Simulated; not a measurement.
# Mg_Al-H (0) in a 96-atom cell of AlN (P6_3mc)

One charge state (0) of a complex in AlN (P6_3mc), run in a cell of 96 host atoms with 1 Mg put on a site of the host and 1 H added.

Method: plane-wave PAW DFT, LDA; relaxation and single points of a defect supercell.

**1. The structure**

The cell holds 97 atoms: 47 Al, 48 N, 1 Mg and 1 H. Its edges and angles: a = 10.700 Å, b = 10.700 Å, c = 9.887 Å, α = 90.0°, β = 90.0°, γ = 120.0°. It derives from AlN (space group P6_3mc). Nearest the centre at fractional (0.667, 0.667, 0.499): Mg77 at 0.00 Å, N82 at 1.88 Å, N84 at 1.88 Å, N83 at 1.88 Å, N92 at 1.89 Å, H97 at 2.90 Å, Al85 at 3.05 Å, Al73 at 3.05 Å.

The host's dielectric constants go in as inputs: (4.50, 4.50, 4.73) for the electrons alone, (8.21, 8.21, 9.77) with the ions, from a response run on this crystal (DFPT, PBEsol) at that run's own cell.

The cell's shortest repeat is 9.9 Å.

**2. Relaxation, LDA**

Each atom starts 0.05 Å or so off its site in a random direction: a symmetric start keeps its symmetry, and would miss off-centre moves and Jahn–Teller distortions. Forces are taken at the zone centre alone.

The input, q0.relax_smeared/input.yaml:

```yaml
crystal:
  lattice:
    - [4.63315671, 2.67495427, 0.0]
    - [-4.63315671, 2.67495427, 0.0]
    - [0.0, 0.0, 4.94327145]
  atoms:
    - { symbol: Al, position: [0.0, 0.33333333, 0.49700755] }
    - { symbol: Al, position: [0.33333333, 0.0, 0.49700755] }
    - { symbol: Al, position: [0.66666667, 0.66666667, 0.49700755] }
    - { symbol: Al, position: [0.0, 0.66666667, 0.99700755] }
    - { symbol: Al, position: [0.33333333, 0.33333333, 0.99700755] }
    - { symbol: Al, position: [0.66666667, 0.0, 0.99700755] }
    - { symbol: "N", position: [0.0, 0.66666667, 0.37899245] }
    - { symbol: "N", position: [0.33333333, 0.33333333, 0.37899245] }
    - { symbol: "N", position: [0.66666667, 0.0, 0.37899245] }
    - { symbol: "N", position: [0.0, 0.33333333, 0.87899245] }
    - { symbol: "N", position: [0.33333333, 0.0, 0.87899245] }
    - { symbol: "N", position: [0.66666667, 0.66666667, 0.87899245] }
  supercell: [2, 2, 2]
  defects:
    - { substitution: { at: 76, symbol: Mg } }
    - { interstitial: { symbol: H, position: [0.409243, 0.666666, 0.407372] } }
basis:
  ecutwfc: 420
  xc_grid: 2
hamiltonian:
  xc: lda
kpoints:
  mp_grid: { grid: [1, 1, 1] }
scf:
  occupations: { method: fermi_dirac, width: 0.01 }
  max_iter: 80
output:
  forces: true
  charged_corrections:
    epsilon: [4.5, 4.5, 4.73]
    static_epsilon: [8.21, 8.21, 9.77]
    defect_position: [0.666667, 0.666667, 0.498504]
relax:
  f_tol: 0.01
  max_steps: 80
  random_displacement: { amplitude: 0.05, seed: 6988 }
checkpoint:
  write: "../q0.relax_smeared.run"
  compress: false
  write_wavefunctions: true
  write_every: 100000
```

The run is started by

```sh
dft run input.yaml --threads 4 --pin off --max-ram 8478MiB --backend cpu --events-out ev --progress --plain --runs-dir out
```

Numbers of over 12 decimals in the logs are rounded to 6 here.

Output:

```text
[... repeated set-up lines and file paths are left out, and long positions are rounded to six places ...]
Engine: dft, x86_64-unknown-linux-gnu
Pseudopotentials: kind: paw
Pseudopotential: Al, paw, valence charge 3, recommended cutoff 420 eV (normal), Al.paw
Pseudopotential: N, paw, valence charge 5, recommended cutoff 420 eV (normal), N.paw
Pseudopotential: Mg, paw, valence charge 10, recommended cutoff 420 eV (normal), Mg.paw
Pseudopotential: H, paw, valence charge 1, recommended cutoff 420 eV (normal), H.paw
Functional definition: SPW92
  exchange = slater_x
  correlation = pw_c
Crystal: 97 atoms, lattice volume = 980.230 Å³
Basis set: ecut = 420 eV, 19239 PW (Γ), exchange–correlation on 144×144×144 points (8 copies of the dense FFT grid, shifted against one another)
Bands: 293, of which v1, the nominal top of the filled ones, is band 196 counted from 1 (195 counted from 0)
Symmetry: 1 space group operations
k-points: 1
Non-local potential: Al, projectors of the file, l = 0: 2, l = 1: 2, l = 2: 1
Non-local potential: N, projectors of the file, l = 0: 2, l = 1: 2, l = 2: 1
Non-local potential: Mg, projectors of the file, l = 0: 3, l = 1: 2, l = 2: 1
Non-local potential: H, projectors of the file, l = 0: 2, l = 1: 1
PAW form: soft (Blöchl's): semilocal exchange-correlation on the pseudo side does not see the compensation charge
PAW frozen core: Al, regenerated for the run's functional, and the local potential with it (the file was generated under x = pbe(κ = 0.804, μ = 0.219515), c = pbe(β = 0.066725))
PAW frozen core: N, regenerated for the run's functional, and the local potential with it (the file was generated under x = pbe(κ = 0.804, μ = 0.219515), c = pbe(β = 0.066725))
PAW frozen core: Mg, regenerated for the run's functional, and the local potential with it (the file was generated under x = pbe(κ = 0.804, μ = 0.219515), c = pbe(β = 0.066725))
PAW one-centre angular grid: Al, 110 points (default); XC on 64 Gauss nodes
PAW one-centre angular grid: N, 110 points (default); XC on 64 Gauss nodes
PAW one-centre angular grid: Mg, 110 points (default); XC on 64 Gauss nodes
PAW one-centre angular grid: H, 110 points (default); XC on 64 Gauss nodes
Initial density: superposition of atomic densities (neutral atoms: chi_scale 0, normalization atom), corrected by the library's trained network
Initial wavefunctions: pseudopotential atomic-orbital guess
Functional: x = slater, c = lda
SCF iter   1: F=—  HF=-44111.213005 eV  |F-HF|=—  |Δ(HF+E_count)|=         —  Δρ=9.18e-3  dr2=9.77e-1  ethr=1.77e-3  ⟨swp⟩=6.0  Hψ=1333  notcnv=0  defer=44
preconditioner: auto → Resta (q_TF=auto, 2.342 Å⁻¹)  ε∞=4.2  [insulator: Δε(μ)=4.037 eV  Ē_g=13.073 eV  σ=0.010 eV  W_gap=1.00  n_scr=210 (ndim 8)  ℏωp=23.2 eV  f_vac=0.000  D(μ)=0.00/eV (n_scr^D=0)  ε∞_Penn≈4.2]
SCF iter   2: F=—  HF=-44110.911563 eV  |F-HF|=—  |Δ(HF+E_count)|=   3.01e-1  Δρ=3.21e-3  dr2=7.48e-2  ethr=2.49e-4  ⟨swp⟩=3.0  Hψ=542  notcnv=0  defer=88
SCF iter   3: F=—  HF=-44110.886858 eV  |F-HF|=—  |Δ(HF+E_count)|=   2.47e-2  Δρ=1.35e-3  dr2=1.39e-2  ethr=1.91e-5  ⟨swp⟩=3.0  Hψ=407  notcnv=0  defer=88
SCF iter   4: F=—  HF=-44110.881240 eV  |F-HF|=—  |Δ(HF+E_count)|=   5.62e-3  Δρ=1.99e-4  dr2=3.32e-4  ethr=3.55e-6  ⟨swp⟩=2.0  Hψ=406  notcnv=0  defer=88
SCF iter   5: F=—  HF=-44110.882172 eV  |F-HF|=—  |Δ(HF+E_count)|=   9.32e-4  Δρ=1.04e-4  dr2=9.84e-5  ethr=8.47e-8  ⟨swp⟩=2.0  Hψ=489  notcnv=0  defer=88
SCF iter   6: F=—  HF=-44110.882147 eV  |F-HF|=—  |Δ(HF+E_count)|=   2.49e-5  Δρ=2.07e-5  dr2=3.56e-6  ethr=2.51e-8  ⟨swp⟩=2.0  Hψ=397  notcnv=0  defer=88
SCF iter   7: F=-44110.882146 eV  HF=-44110.882146 eV  |F-HF|=2.50e-7  |Δ(HF+E_count)|=   7.22e-7  Δρ=5.96e-6  dr2=3.82e-7  ethr=6.38e-10  ⟨swp⟩=4.0  Hψ=804  notcnv=0
SCF 1 converged in 7 iterations: F = -44110.882146 eV  dr2 = 3.82e-7
  greatest PAW one-centre occupation: 1.002 electrons in one spin orbital (limit 2), on the Mg atom at site 76 (counted from 0), in its partial waves of l = 1
relax step   1: F+E_penalty+E_count = -44110.88214609 eV  Δ(F+E_penalty+E_count) = +0.000e0 eV  max|allowed force component| = 3.337e0 eV/Å  Δτ_max = 0.0000 Å  (7 SCF iters, dr2 threshold 2.50e-6 eV, accepted)
[... the SCF cycles and remarks between the steps are left out from here to the last step ...]
relax step   2: F+E_penalty+E_count = -44113.66555561 eV  Δ(F+E_penalty+E_count) = -2.783e0 eV  max|allowed force component| = 1.523e0 eV/Å  Δτ_max = 0.1297 Å  (6 SCF iters, dr2 threshold 1.00e-4 eV, accepted)
relax step   3: F+E_penalty+E_count = -44114.28752794 eV  Δ(F+E_penalty+E_count) = -6.220e-1 eV  max|allowed force component| = 6.848e0 eV/Å  Δτ_max = 0.1763 Å  (6 SCF iters, dr2 threshold 1.00e-4 eV, accepted)
relax step   4: F+E_penalty+E_count = -44114.78810689 eV  Δ(F+E_penalty+E_count) = -5.006e-1 eV  max|allowed force component| = 6.929e-1 eV/Å  Δτ_max = 0.1015 Å  (5 SCF iters, dr2 threshold 1.00e-4 eV, accepted)
relax step   5: F+E_penalty+E_count = -44114.79881534 eV  Δ(F+E_penalty+E_count) = -1.071e-2 eV  max|allowed force component| = 1.103e-1 eV/Å  Δτ_max = 0.0723 Å  (5 SCF iters, dr2 threshold 3.00e-5 eV, accepted)
relax step   6: F+E_penalty+E_count = -44114.80275225 eV  Δ(F+E_penalty+E_count) = -3.937e-3 eV  max|allowed force component| = 2.459e-2 eV/Å  Δτ_max = 0.0286 Å  (5 SCF iters, dr2 threshold 7.61e-7 eV, accepted)
SCF iter   1: F=—  HF=-44114.801974 eV  |F-HF|=—  |Δ(HF+E_count)|=         —  Δρ=1.08e-4  dr2=1.27e-4  ethr=1.63e-7  ⟨swp⟩=4.0  Hψ=677  notcnv=0  defer=88
SCF iter   2: F=—  HF=-44114.801917 eV  |F-HF|=—  |Δ(HF+E_count)|=   5.66e-5  Δρ=5.41e-5  dr2=2.88e-5  ethr=3.24e-8  ⟨swp⟩=1.0  Hψ=337  notcnv=0  defer=88
SCF iter   3: F=—  HF=-44114.802903 eV  |F-HF|=—  |Δ(HF+E_count)|=   9.86e-4  Δρ=1.79e-5  dr2=2.92e-6  ethr=7.35e-9  ⟨swp⟩=2.0  Hψ=400  notcnv=0  defer=88
SCF iter   4: F=—  HF=-44114.802902 eV  |F-HF|=—  |Δ(HF+E_count)|=   6.95e-7  Δρ=4.40e-6  dr2=1.69e-7  ethr=7.46e-10  ⟨swp⟩=2.0  Hψ=397  notcnv=0  defer=88
SCF iter   5: F=-44114.802902 eV  HF=-44114.802902 eV  |F-HF|=1.11e-8  |Δ(HF+E_count)|=   3.21e-8  Δρ=1.17e-6  dr2=1.46e-8  ethr=2.55e-11  ⟨swp⟩=4.0  Hψ=832  notcnv=0
SCF 7 converged in 5 iterations: F = -44114.802902 eV  dr2 = 1.46e-8
relax step   7: F+E_penalty+E_count = -44114.80290199 eV  Δ(F+E_penalty+E_count) = -1.497e-4 eV  max|allowed force component| = 6.509e-3 eV/Å  Δτ_max = 0.0023 Å  (5 SCF iters, accepted)
NSCF: frozen V_eff on 1 k-points
the band table was solved once a step of the walk had ended and its energy, with any forces and stress, was formed, with the checks that follow a solve (1381 applications of the Hamiltonian). They found nothing against the state; [...]
SCF converged after 5 iterations
Free energy (F): -44114.802902 eV
Harris-Foulkes:  -44114.802902 eV  (|F-HF|=1.11e-8)
Internal energy: -44114.802902 eV  (E = F + TS)
E sigma→0 (E₀):  -44114.802902 eV
Fermi energy:    9.365665 eV
--- Per-component energies (eV) ---
  E_band       = 393.187128
  E_kinetic    = 7746.861739
  E_local      = -12521.384799  (includes V_loc(G=0)·N_el)
  E_nonlocal   = 2855.359321
  E_hartree    = 4364.271810
  E_xc         = -4841.610211
  E_vxc        = -5202.417193  (∫ρ·V_xc dr)
  E_paw        = -26810.225882  (= ΣΔE_a)
  E_vpaw       = -1213.780904  (= ΣTr[D̂ρ^β])
  E_aug_tail   = 0.003163  (compensation charges beyond the density's cutoff)
  E_ewald      = -14914.689313
  E_core_change = 6.611270  (= ΣΔE_core)
  E_smearing   = -0.000000  (= −TS)
  E_closure    = -0.000000  (closes the sum)
  Σ components = -44114.802902   (vs F -44114.802902, Δ=0.00e0)
--- Forces (eV/Å), atoms counted from 1 ---
  atom   1  Al     0.00013123     0.00026211     0.00002202
  atom   2  Al    -0.00004562     0.00024574     0.00006987
  [... 70 atoms left out ...]
  atom  73  Al     0.00149685     0.00082284     0.00238870
  [... 1 atom left out ...]
  atom  75  Al     0.00018788    -0.00014344     0.00029594
  [... 1 atom left out ...]
  atom  77  Mg    -0.00650948    -0.00353160    -0.00440730
  [... 4 atoms left out ...]
  atom  82  N      0.00183253     0.00145076     0.00079344
  atom  83  N      0.00035181     0.00041571     0.00020463
  atom  84  N      0.00029545     0.00014379     0.00014001
  atom  85  Al    -0.00011349     0.00007469    -0.00031880
  [... 1 atom left out ...]
  atom  87  Al    -0.00051890    -0.00034422    -0.00101729
  [... 4 atoms left out ...]
  atom  92  N      0.00047574     0.00035515     0.00108638
  [... 4 atoms left out ...]
  atom  97  H      0.00092962     0.00010335     0.00086214
  max |Σ_I F_I| component: 2.22e-5 eV/Å
--- Band table (eV) ---
  k-point 0: bands = ["-64.6729", "-32.1549", "-32.0970", "-32.0864", [... 285 left out ...] "17.5564", "17.7853", "17.8069", "17.8892"]
--- Relaxed structure (7 steps of the walk, 7 accepted, 0 SCFs on fresh bases) ---
  F+E_penalty+E_count = -44114.80290199 eV   max|allowed force component| = 6.509e-3 eV/Å
  atoms:
    - { symbol: Al, position: [0.000336, 0.166999, 0.248707] }
    - { symbol: Al, position: [0.166800, -5.006291383964634e-5, 0.248515] }
    [... 70 atoms left out ...]
    - { symbol: Al, position: [0.502299, 0.667000, 0.234014] }
    [... 1 atom left out ...]
    - { symbol: Al, position: [0.836309, 0.835959, 0.248391] }
    [... 1 atom left out ...]
    - { symbol: Mg, position: [0.664802, 0.666998, 0.495061] }
    [... 4 atoms left out ...]
    - { symbol: N, position: [0.476595, 0.666999, 0.429653] }
    - { symbol: N, position: [0.665033, 0.489476, 0.435143] }
    - { symbol: N, position: [0.842557, 0.844520, 0.435143] }
    - { symbol: Al, position: [0.500445, 0.666999, 0.752859] }
    [... 1 atom left out ...]
    - { symbol: Al, position: [0.832271, 0.832992, 0.748320] }
    [... 4 atoms left out ...]
    - { symbol: N, position: [0.664346, 0.666999, 0.699780] }
    [... 4 atoms left out ...]
    - { symbol: H, position: [0.382950, 0.667022, 0.399055] }
```

It took 32 s on 4 threads of Intel Xeon Platinum 8375C at 2.90GHz (Ice Lake), shared host; peak memory 1.2 GiB.

The steps of the relaxation:

```tsv
step	energy less that of the first step (eV)	largest force component (eV/Å)
1	0.0000	3.3372
2	-2.7834	1.5226
3	-3.4054	6.8481
4	-3.9060	0.6929
5	-3.9167	0.1103
6	-3.9206	0.0246
7	-3.9208	0.0065
```

The atoms that moved most (Å, from the sites as typed, ahead of the random displacement, the mean shift of all atoms taken out):

```tsv
atom	dx	dy	dz	length
H97	-0.242	-0.140	-0.080	0.291
N82	-0.215	-0.124	-0.095	0.267
Al73	0.023	0.013	-0.141	0.144
Al76	-0.071	0.086	0.064	0.129
Al30	0.039	-0.105	0.064	0.129
N83	0.087	-0.066	-0.041	0.117
N84	-0.014	0.108	-0.041	0.117
N92	-0.020	-0.012	0.103	0.106
```

The largest force component ends at 0.0065 eV/Å, within the tolerance of 0.01 eV/Å. The energy fell by 3.92 eV, counted from the randomly displaced start.

Neighbours of the ideal centre at the end:

```tsv
atom	distance (Å)
Mg77	0.040
N83	1.988
N92	1.990
N84	1.994
N82	2.146
Al86	3.039
Al87	3.042
N80	3.058
Al74	3.063
Al75	3.066
Al78	3.078
Al85	3.081
Al28	3.081
Al52	3.106
Al54	3.113
```

Neighbours of the added atoms: H97: N82 1.05, Al76 1.99, Al30 1.99 Å.

[end of part 1 of 3]

[Logs are printed without paths, hosts, clocks, repeated set-up lines and the standing remarks that a program may print on its own settings, such as how far it seeks lower states.]

[Hosts, paths, dates, database ids (printed as entryN), source tags and the programs' standing remarks are cut or masked in the printed files.]

[A defect's name tells the site on which it was built; relaxed atoms can leave that site.]

[For some hosts the program warned that the k-mesh of the response run may be too coarse for force constants and the static dielectric constant; such warnings are not shown here.]
